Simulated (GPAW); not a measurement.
# Ge: optical spectrum from first principles

Aim: the dielectric function of Ge, and the optical constants that follow from it.

Program: GPAW 26.7.0. Level of theory: DFT, PBE, plane-wave PAW (GPAW data sets), scalar-relativistic, RPA, optical limit. Results are calculated unless marked as measured.

## Step 1: The starting structure

Symmetry: Fd-3m, No. 227, cubic system. Conventional cell: a = 5.658 Å, b = 5.658 Å, c = 5.658 Å, α = 90.00°, β = 90.00°, γ = 90.00°. Ge has 4 Ge at 2.45 Å nearest.

Structure file:

```cif
data_structure
_symmetry_space_group_name_H-M 'P 1'
_symmetry_Int_Tables_number 1
_cell_length_a 4.0007
_cell_length_b 4.0007
_cell_length_c 4.0007
_cell_angle_alpha 60.000
_cell_angle_beta 60.000
_cell_angle_gamma 60.000
_cell_volume 45.28
loop_
_atom_site_label
_atom_site_type_symbol
_atom_site_fract_x
_atom_site_fract_y
_atom_site_fract_z
_atom_site_occupancy
Ge1 Ge 0.75000 0.75000 0.75000 1
Ge2 Ge 0.50000 0.50000 0.50000 1
```

## Step 2: Ground state

The self-consistent density comes first; it also tells whether there is a gap, which decides the occupations and the need for a Drude term.

This step: DFT, PBE, plane-wave PAW (GPAW data sets), scalar-relativistic, ground state (GPAW 26.7.0).

gs.py

```python
from ase import Atoms
from ase.dft.bandgap import bandgap
from gpaw import GPAW, PW, FermiDirac

atoms = Atoms(['Ge', 'Ge'],
              cell=[[0.000000000000, 2.828910000000, 2.828910000000],
                    [2.828910000000, 0.000000000000, 2.828910000000],
                    [2.828910000000, 2.828910000000, 0.000000000000]],
              scaled_positions=[[0.750000000000, 0.750000000000, 0.750000000000],
                                [0.500000000000, 0.500000000000, 0.500000000000]],
              pbc=[True, True, True])
atoms.calc = GPAW(mode=PW(550), xc='PBE', kpts={'size': (7, 7, 7), 'gamma': True},
                  occupations=FermiDirac(0.05), maxiter=150, txt='gs.txt')
print('energy (eV)', atoms.get_potential_energy())
print('Fermi level (eV)', atoms.calc.get_fermi_level())
print('valence electrons', atoms.calc.get_number_of_electrons())
print('gap (eV)', bandgap(atoms.calc, output=None)[0])
print('direct gap (eV)', bandgap(atoms.calc, direct=True, output=None)[0])
atoms.calc.write('gs.gpw')
```

Launch:

```console
$ OMP_NUM_THREADS=1 python gs.py
```

Numbers of over 12 decimals in the logs are rounded to 6 here.

The program printed:

```text
__  _  _
 | _ |_)|_||  |
 |__||  | ||/\| - 26.7.0

Versions:
  Python: 3.12.14
  ASE:    3.29.0
  Numpy:  2.5.5
  Scipy:  1.18.1
  Libxc:  7.0.0

Input parameters:
  mode=PW(ecut=550.0),
  kpts=MonkhorstPack(size=(7, 7, 7), gamma=True),
  maxiter=150,
  occupations=Occupations(name='fermi-dirac', width=0.05, fixmagmom=False),
  xc=XC(name='PBE')

Diagonalizing LCAO Hamiltonian
Converting LCAO to pw mode

           Ge

       Ge

Atoms  # Å, Bohr magnetons
|   | symbol |        x |        y |        z |    initial magnetic moments |
| 0 |     Ge | 4.243365 | 4.243365 | 4.243365 | ( 0.0000,  0.0000,  0.0000) |
| 1 |     Ge | 2.828910 | 2.828910 | 2.828910 | ( 0.0000,  0.0000,  0.0000) |

Unit cell  # Å
| periodic |        x |        y |        z |  lengths |    angles |
|      yes | 0.000000 | 2.828910 | 2.828910 | 4.000683 | 60.000000 |
|      yes | 2.828910 | 0.000000 | 2.828910 | 4.000683 | 60.000000 |
|      yes | 2.828910 | 2.828910 | 0.000000 | 4.000683 | 60.000000 |

Number of symmetries: 24
Symmetry operations  # r_c * U_cc + t_c -> r_c
|    | kind |            matrix            |
|  0 |  E   |  1, 0, 0,  0, 1, 0,  0, 0, 1 |
|  1 |  σ   |  1, 0, 0,  0, 0, 1,  0, 1, 0 |
|  2 |  σ   |  1, 0,-1,  0, 1,-1,  0, 0,-1 |
|  3 |  C3  |  1, 0,-1,  0, 0,-1,  0, 1,-1 |
|  4 |  C3  |  1,-1, 0,  0,-1, 1,  0,-1, 0 |
|  5 |  σ   |  1,-1, 0,  0,-1, 0,  0,-1, 1 |
|  6 |  σ   |  0, 1, 0,  1, 0, 0,  0, 0, 1 |
|  7 |  C3  |  0, 1, 0,  0, 0, 1,  1, 0, 0 |
|  8 |  C2  |  0, 1,-1,  1, 0,-1,  0, 0,-1 |
|  9 |  S4  |  0, 1,-1,  0, 0,-1,  1, 0,-1 |
| 10 |  C3  |  0, 0, 1,  1, 0, 0,  0, 1, 0 |
| 11 |  σ   |  0, 0, 1,  0, 1, 0,  1, 0, 0 |
| 12 |  S4  |  0, 0,-1,  1, 0,-1,  0, 1,-1 |
| 13 |  C3  |  0, 0,-1,  0, 1,-1,  1, 0,-1 |
| 14 |  S4  |  0,-1, 1,  1,-1, 0,  0,-1, 0 |
| 15 |  C2  |  0,-1, 1,  0,-1, 0,  1,-1, 0 |
| 16 |  C3  |  0,-1, 0,  1,-1, 0,  0,-1, 1 |
| 17 |  S4  |  0,-1, 0,  0,-1, 1,  1,-1, 0 |
| 18 |  S4  | -1, 1, 0, -1, 0, 1, -1, 0, 0 |
| 19 |  C3  | -1, 1, 0, -1, 0, 0, -1, 0, 1 |
| 20 |  C3  | -1, 0, 1, -1, 1, 0, -1, 0, 0 |
| 21 |  S4  | -1, 0, 1, -1, 0, 0, -1, 1, 0 |
| 22 |  σ   | -1, 0, 0, -1, 1, 0, -1, 0, 1 |
| 23 |  C2  | -1, 0, 0, -1, 0, 1, -1, 1, 0 |

BZ-sampling:
  Number of BZ points: 343
  Number of IBZ points: 20

  Monkhorst-Pack size: [7, 7, 7]
  Monkhorst-Pack shift: [0, 0, 0]

K-points  # in reciprocal-cell coordinates
|     |                                coordinates |     weight |
|   0 | (  0.00000000,   0.00000000,   0.00000000) | 0.00291545 |
|   1 | (  0.14285714,   0.14285714,   0.00000000) | 0.01749271 |
|   2 | (  0.14285714,   0.14285714,   0.14285714) | 0.02332362 |
|   3 | (  0.28571429,   0.14285714,   0.14285714) | 0.03498542 |
|   4 | (  0.28571429,   0.28571429,   0.00000000) | 0.01749271 |
|   5 | (  0.28571429,   0.28571429,   0.14285714) | 0.06997085 |
|   6 | (  0.28571429,   0.28571429,   0.28571429) | 0.02332362 |
|   7 | (  0.42857143,  -0.28571429,  -0.28571429) | 0.03498542 |
|   8 | (  0.42857143,   0.28571429,  -0.42857143) | 0.13994169 |
|   9 | (  0.42857143,   0.28571429,  -0.28571429) | 0.06997085 |
| ... |                                            |            |
|  19 | (  0.42857143,   0.42857143,   0.42857143) | 0.02332362 |

Plane wave coefficients: 1363
Cutoff: 550.0 eV

Spin-components: 1 (collinear spins)
Bands:           8
Projectors:      10
Spin-degeneracy: 2
Datatype:        complex128

Parallelization:
  kpt:    1
  domain: 1
  band:   1

Density:
  Valence electrons: 8.0
  Components: 1
  Grid points: [24 24 24]
  Charge: 0.0  # |e|

Potential:
  Grid points: [24 24 24]

species:
  Ge:
    name:    Germanium
    id:
    Z:       32.0
    valence: 4
    core:    28
    charge:  0.0  # [|e|]
    compensation charges:
      type: gauss
      rc: 0.32  # [Å]
      lmax: 2
    cutoffs:
      filter: 1.77  # [Å]
      core: 3.42  # [Å]
    projectors
    | kind |    occ | energy [eV] | rcut [Å] |
    |   4s |  2.000 |     -11.726 |    1.005 |
    |   4p |  2.000 |      -3.896 |    1.005 |
    |    s |        |      15.485 |    1.005 |
    |    p |        |      23.315 |    1.005 |
    |    d |        |       0.000 |    1.005 |

    Using partial waves for Ge as LCAO basis

Reference energy: -114195.275705  # eV

eigensolver:
  PPCG
  Converge bands: occupied
  niter=2

density mixing:
  MSR1-Mixer
  Pratt-step length: 0.05
  Maximum mixing coefficient: 0.75
  Old densities: 10
  SVD Regularization: 0.005
  Good broyden scale: 1.0
  Trust region scale: 1.0
  Backstep threshold: 4.0
  History deletion threshold: 6.0
  Fourier metric: weight=20.0, sigma=0.015

occupation numbers:
  Fermi-Dirac:
    width: 0.0500  # eV

poisson solver:
  ecut: 4400.0  # eV

xc functional:
  name: PBE with 2 nearest neighbor stencil

convergence criteria:
- Maximum [total energy] change in last 3 cyles: 0.0005 eV / valence electron
- Maximum integral of absolute [dens]ity change: 0.0001 electrons / valence electron
- Maximum integral of absolute [eigenst]ate change: 4e-08 eV^2 / valence electron
maximum number of iterations: 150

SCF iterations
|iter     |      energy | eigst |  dens |
|iter:   1||   -9.018322 | -0.45 |       |
|iter:   2||   -9.015608 | -2.68 | -0.91 |
|iter:   3||   -8.983650 | -2.56 | -0.93 |
|iter:   4||   -8.983861 | -3.44 | -1.53 |
|iter:   5||   -8.983985c| -4.92 | -2.45 |
|iter:   6||   -8.983994c| -6.42 | -3.13 |
|iter:   7||   -8.983994c| -7.53c| -3.73 |
|iter:   8||   -8.983994c| -7.93c| -4.86c|

Converged in 8 steps
SCF loop duration: 6.284 s (0.786 s/step)
Energy contributions relative to reference atoms: (reference = -114195.275705)

Energy contributions:
  Kinetic:          26.167197
  Coulomb:         -23.330507
  Zero:              0.006354
  External:          0.000000
  Xc:              -11.826566
  Entropy:          -0.000944
  Spinorbit:         0.000000
  ----------------------------
  Free energy:      -8.984466
  Extrapolated:     -8.983994

dipole moment: (3.690803, 3.690803, 3.690803)  # |e|*Ang

Fermi level: 6.049
Eigenvalues  # (at kpt = [0.000, 0.000, 0.000])
| band index |      eig [eV] | occ [0-2] |
|          0 |        -6.776 |     2.000 |
|          1 |         5.982 |     1.591 |
|          2 |         5.982 |     1.591 |
|          3 |         5.982 |     1.591 |
|          4 |         6.072 |     0.776 |
|          5 |         8.539 |     0.000 |
|          6 |         8.539 |     0.000 |
|          7 |         8.539 |     0.000 |

Gap: 0.091 eV
Transition (v -> c):
  (s=0, k=0, n=3, [0.00, 0.00, 0.00]) -> (s=0, k=0, n=4, [0.00, 0.00, 0.00])
No difference between direct/indirect transitions

--- standard output ---
energy (eV) -8.983994
Fermi level (eV) 6.049462
valence electrons 8.0
gap (eV) 0.090591
direct gap (eV) 0.090591
```

Elapsed: 8.2 s, on 1 thread of Arm Neoverse N1, shared host; peak memory 0.14 GiB.

This step gave:

| Property | Result |
| --- | --- |
| energy | -8.984 eV |
| Fermi energy | 6.049 eV |
| electrons | 8 |

The gap, 0.09 eV, is so small that the occupations stay smeared, and the carriers that the smearing makes get a Drude term.

## Step 3: Bands for the response

At the fixed density, many empty bands are solved on the mesh of the response, since the spectrum sums over them.

This step: DFT, PBE, plane-wave PAW (GPAW data sets), scalar-relativistic, bands at fixed density (GPAW 26.7.0).

nscf.py

```python
from ase.dft.bandgap import bandgap
from gpaw import GPAW, FermiDirac

calc = GPAW('gs.gpw').fixed_density(kpts={'size': (11, 11, 11), 'gamma': True}, nbands=37, convergence={'bands': 31},
                                    occupations=FermiDirac(0.05), txt='nscf.txt')
print('gap (eV)', bandgap(calc, output=None)[0])
print('direct gap (eV)', bandgap(calc, direct=True, output=None)[0])
print('top band over the Fermi level (eV)', min(calc.get_eigenvalues(kpt=k)[30] for k in range(len(calc.get_ibz_k_points()))) - calc.get_fermi_level())
calc.write('full.gpw', mode='all')
```

Launch:

```console
$ OMP_NUM_THREADS=1 python nscf.py
```

The program printed:

```text
Diagonalizing LCAO Hamiltonian
Converting LCAO to pw mode
convergence criteria:
- Maximum integral of absolute [eigenst]ate change: 4e-08 eV^2 / valence electron
maximum number of iterations: 150

SCF iterations
|iter     |      energy | eigst |  dens |
|iter:   1||             | +3.76 |       |
|iter:   2||             | +2.19 |       |
|iter:   3||             | +0.41 |       |
|iter:   4||             | -0.80 |       |
|iter:   5||             | -2.22 |       |
|iter:   6||             | -3.38 |       |
|iter:   7||             | -4.52 |       |
|iter:   8||             | -5.60 |       |
|iter:   9||             | -6.39 |       |
|iter:  10||             | -7.07 |       |
|iter:  11||             | -7.57c|       |
SCF steps: 11
  __  _  _
 | _ |_)|_||  |
 |__||  | ||/\| - 26.7.0

Versions:
  Python: 3.12.14
  ASE:    3.29.0
  Numpy:  2.5.5
  Scipy:  1.18.1
  Libxc:  7.0.0

Input parameters:
  mode=PW(ecut=550.0),
  convergence={'bands': 31},
  gpts=array([24, 24, 24]),
  kpts=MonkhorstPack(size=(11, 11, 11), gamma=True),
  maxiter=150,
  nbands=37,
  occupations=Occupations(name='fermi-dirac', width=0.05, fixmagmom=False),
  parallel={},
  xc=XC(name='PBE')

--- standard output ---
gap (eV) 0.090591
direct gap (eV) 0.090591
top band over the Fermi level (eV) 30.735025
```

Elapsed: 98 s, on 1 thread; peak memory 0.19 GiB.

## Step 4: Dielectric function, RPA

Transitions between filled and empty bands, summed over the zone, give the optical response, so mesh, band count and broadening shape it.

The induced potential is part of this response.

This step: DFT, PBE, plane-wave PAW (GPAW data sets), scalar-relativistic, RPA, optical limit (GPAW 26.7.0).

df.py

```python
from gpaw.response.df import DielectricFunction

df = DielectricFunction('full.gpw', frequencies={'type': 'nonlinear', 'domega0': 0.03, 'omega2': 8},
                        ecut=50,
                        eta=0.12,
                        nbands=31,
                        rate=0.1,
                        txt='df.txt')
for direction in ['x']:
    df.get_dielectric_function(xc='RPA', direction=direction, filename=f'df_{direction}.csv')
```

Launch:

```console
$ OMP_NUM_THREADS=1 python df.py
```

The program printed:

```text
Using integrator: PointIntegrator
NonLinearFrequencyDescriptor(from 0.000 to 47.973 eV, 460 points)
Nonperiodic BCs:  [False False False]
Using integrator: PointIntegrator
NonLinearFrequencyDescriptor(from 0.000 to 47.973 eV, 460 points)
Nonperiodic BCs:  [False False False]
Using integrator: PointIntegrator

Calculating chi0 body with:
    Ground state adapter containing:
    Number of spins: 1
    Number of kpoints: 1331
    Number of irreducible kpoints: 56
    Number of completely occupied states: 1
    Number of partially occupied states: 5

    Linear response parametrization:
    q_c: [0.0, 0.0, 0.0]
    Number of frequency points: 460
    Planewave cutoff: 50.0
    Number of bands: 31
    Number of planewaves: 27
    Broadening (eta): 0.12

Integrating chi0 body.

Symmetries of q_c:
    Direct symmetries (Uq -> q): 24
    Indirect symmetries (TUq -> q): 24
In total 48 allowed symmetries.

56 groups of equivalent kpoints. 95.792637% reduction.

Integral kind: spectral function

Calculating chi0 optical extensions with:
    Ground state adapter containing:
    Number of spins: 1
    Number of kpoints: 1331
    Number of irreducible kpoints: 56
    Number of completely occupied states: 1
    Number of partially occupied states: 5

    Linear response parametrization:
    Number of frequency points: 460
    Planewave cutoff: 50.0
    Number of bands: 31
    Number of planewaves: 27
    Broadening (eta): 0.12
Integrating chi0 head and wings.

Symmetries of q_c:
    Direct symmetries (Uq -> q): 24
    Indirect symmetries (TUq -> q): 24
In total 48 allowed symmetries.

56 groups of equivalent kpoints. 95.792637% reduction.

Integral kind: spectral function wings

Calculating drude chi0 with:
    Number of frequency points:460
    Plasma frequency decay rate: 0.1 eV

    Ground state adapter containing:
    Number of spins: 1
    Number of kpoints: 1331
    Number of irreducible kpoints: 56
    Number of completely occupied states: 1
    Number of partially occupied states: 5

Symmetries of q_c:
    Direct symmetries (Uq -> q): 24
    Indirect symmetries (TUq -> q): 24
In total 48 allowed symmetries.

56 groups of equivalent kpoints. 95.792637% reduction.

Integral kind: intraband
Plasma frequency:
[[0.21+0.j 0.  +0.j 0.  +0.j]
 [0.  +0.j 0.21+0.j 0.  -0.j]
 [0.  +0.j 0.  -0.j 0.21+0.j]]
```

Wall time 14 s (1 thread); peak memory 0.18 GiB.

Some rows of df_x.csv (energy; Re and Im without local fields; Re and Im with them):

```text
0.000000, 204.584145, -0.000000, 203.179685, 0.000000
0.460735, 6.648779, 10.112865, 5.439510, 10.097305
0.943989, 23.856028, 4.301772, 22.463954, 4.192373
1.451455, 30.798457, 19.940720, 29.324463, 19.098682
1.984998, 13.266013, 13.419913, 11.692424, 13.053799
2.546682, 13.024024, 13.612947, 11.013419, 12.804993
3.138794, 12.806842, 17.012298, 10.719472, 14.935880
3.763875, -5.222230, 36.557320, -1.726960, 33.482088
4.424758, -1.201930, 15.298477, -0.808552, 13.045292
5.124608, -10.764249, 11.674158, -9.182246, 11.546823
5.866977, -5.933262, 5.306244, -5.416496, 4.835427
6.655862, -4.640234, 4.159873, -3.970040, 3.956200
7.495775, -3.451504, 2.222561, -3.184216, 2.029637
8.391833, -2.818643, 1.713100, -2.500731, 1.574331
9.349861, -2.493974, 1.363244, -2.121816, 1.501575
10.376517, -1.603542, 1.048087, -1.342382, 1.029211
11.479449, -1.161565, 0.646302, -0.969551, 0.661815
12.667487, -0.788458, 0.496735, -0.618306, 0.529999
13.950874, -0.473182, 0.294876, -0.379188, 0.338560
```

The Im ε, E ∥ x has structure finer than the step of the table below, so its rows give means over 0.5 eV, whole bins alone (the curve runs from 0.305 to 14.0 eV). Peaks (eV: height): 1.59: 33.9, 3.76: 33.5, 4.70: 17.6.

Sum at mesh points, not converged in k. Im ε, E ∥ x against photon energy; means over each step:

```csv
photon energy (eV),"Im ε, E ∥ x"
1.0,6.85
1.5,22.5
2.0,14.2
2.5,13.4
3.0,16.2
3.5,23.7
4.0,17.8
4.5,14.8
5.0,13.1
5.5,6.01
6.0,4.47
6.5,4.22
7.0,3.43
7.5,1.97
8.0,2.03
8.5,1.48
9.0,1.77
9.5,1.23
10.0,1.04
10.5,1.01
11.0,0.876
11.5,0.658
12.0,0.603
12.5,0.562
13.0,0.498
13.5,0.430
```

Values under 1 per cm are given as 1; sum at mesh points, not converged in k. The absorption coefficient, E ∥ x by photon energy:

photon energy (eV), log10 absorption coefficient, E ∥ x (1/cm) and a bar from the least value:
```
    0.492        4.8 ##
    1.010        4.7 
    1.486        5.5 ###############
    1.985        5.5 ################
    2.508        5.6 ##################
    3.018        5.8 ######################
    3.510        6.0 #########################
    3.980        6.2 #############################
    4.516        6.1 ###########################
    4.981        6.2 ##############################
    5.515        6.2 #############################
    6.021        6.2 #############################
    6.494        6.2 #############################
    6.985        6.2 ##############################
    7.496        6.2 ############################
    8.026        6.1 ############################
    8.516        6.1 ############################
    9.023        6.2 ############################
    9.483        6.2 ############################
   10.026        6.1 ###########################
   10.519        6.1 ###########################
   11.029        6.1 ############################
   11.479        6.1 ###########################
   12.023        6.1 ##########################
   12.504        6.0 ##########################
   13.000        6.0 ##########################
   13.512        6.0 #########################
```

Sum at mesh points, not converged in k. The loss function −Im 1/ε at q → 0, E ∥ x by energy loss; read off at these points:

```csv
energy loss (eV),"loss function −Im 1/ε at q → 0, E ∥ x"
0.50,0.0647
1.00,0.00818
1.50,0.0172
2.00,0.0422
2.50,0.0472
3.00,0.0493
3.50,0.0368
4.00,0.0456
4.50,0.0691
5.00,0.0542
5.50,0.0638
6.00,0.0920
6.50,0.116
7.00,0.0960
7.50,0.143
8.00,0.192
8.50,0.190
8.83,0.326
9.00,0.249
9.50,0.210
10.00,0.311
10.50,0.384
11.00,0.379
11.50,0.485
12.00,0.596
12.50,0.758
13.00,0.874
13.50,1.24
```

The reflectivity at normal incidence, E ∥ x has structure finer than the step of the table below, so its rows give means over 0.5 eV, whole bins alone (the curve runs from 0.305 to 14.0 eV). Peaks (eV: height): 1.63: 57.7, 3.94: 68.9, 5.42: 72.0, 7.21: 73.1, 8.52: 61.5, 9.55: 62.7, 11.18: 57.3.

Sum at mesh points, not converged in k. Table of reflectivity at normal incidence, E ∥ x by photon energy; means over each step:

```csv
photon energy (eV),"reflectivity at normal incidence, E ∥ x (%)"
1.0,44.3
1.5,52.9
2.0,42.9
2.5,41.7
3.0,45.0
3.5,51.9
4.0,61.6
4.5,50.7
5.0,63.8
5.5,68.6
6.0,62.1
6.5,57.0
7.0,64.6
7.5,63.8
8.0,57.8
8.5,59.4
9.0,50.1
9.5,59.1
10.0,54.6
10.5,51.2
11.0,53.8
11.5,54.4
12.0,51.5
12.5,48.1
13.0,47.8
13.5,45.9
```

The Im ε, E ∥ x has structure finer than the step of the table below, so its rows give means over 0.5 eV, whole bins alone (the curve runs from 0.305 to 14.0 eV). Peaks (eV: height): without local fields 1.59: 34.5, 3.72: 36.8, 4.65: 19.5; with local fields 1.59: 33.9, 3.76: 33.5, 4.70: 17.6.

Sum at mesh points, not converged in k. Im ε, E ∥ x against photon energy; means over each step:

```csv
photon energy (eV),without local fields,with local fields
1.0,7.05,6.85
1.5,23.0,22.5
2.0,14.5,14.2
2.5,14.2,13.4
3.0,18.1,16.2
3.5,27.4,23.7
4.0,18.9,17.8
4.5,17.1,14.8
5.0,13.3,13.1
5.5,6.10,6.01
6.0,4.89,4.47
6.5,4.53,4.22
7.0,3.28,3.43
7.5,2.12,1.97
8.0,2.21,2.03
8.5,1.65,1.48
9.0,1.90,1.77
9.5,1.18,1.23
10.0,1.08,1.04
10.5,1.05,1.01
11.0,0.797,0.876
11.5,0.645,0.658
12.0,0.595,0.603
12.5,0.534,0.562
13.0,0.434,0.498
13.5,0.388,0.430
```

From ε follow the optical constants at some laser and lamp lines:

```csv
wavelength (nm),n,k,R (%),1/α
1064,5.38,1.095,48.7,77 nm
532,3.61,1.894,41.8,22 nm
450,4.01,1.889,44.0,19 nm
365,4.11,2.447,48.8,12 nm
308,1.76,3.564,65.3,6.9 nm
248,1.83,3.454,63.3,5.7 nm
193,0.97,2.283,57.3,6.7 nm
```

A polished face would reflect 42 % of daylight and look light grey (CIE x = 0.312, y = 0.325 under D65).

## Step 5: Results

In words: At this level (PBE, RPA) Ge is a semimetal or has a tiny gap, with few carriers whose number hangs on mesh and smearing,. The mesh is too coarse to trust the carriers' weight, the reflectivity or the colour to better than tens of per cent. A polished face would reflect 42 % of daylight and look light grey (CIE x = 0.312, y = 0.325 under D65). The carriers' damping of 0.1 eV is typed, not computed; it shapes the response at the lowest energies. The gap is so small that the smearing puts carriers across it; at a true gap they would be absent, and excitons are missing too. GPAW's carrier term has the form −ωp²/(ω + i·rate)², which damps like twice the rate and fails at low energy, so the curves leave the lowest energies out. The sum runs over mesh points 0.17 Å⁻¹ apart with no interpolation, so peaks are partly noise of the mesh, and the Drude plasma energy, a sum over the Fermi surface, isn't converged.

[Machine, clock and banner lines and Python warnings are left out of the logs.]

[Logs are printed without paths, hosts, clocks, repeated set-up lines and the standing remarks that a program may print on its own settings, such as how far it seeks lower states.]

[Hosts, paths, dates, database ids (printed as entryN), source tags and the programs' standing remarks are cut or masked in the printed files.]
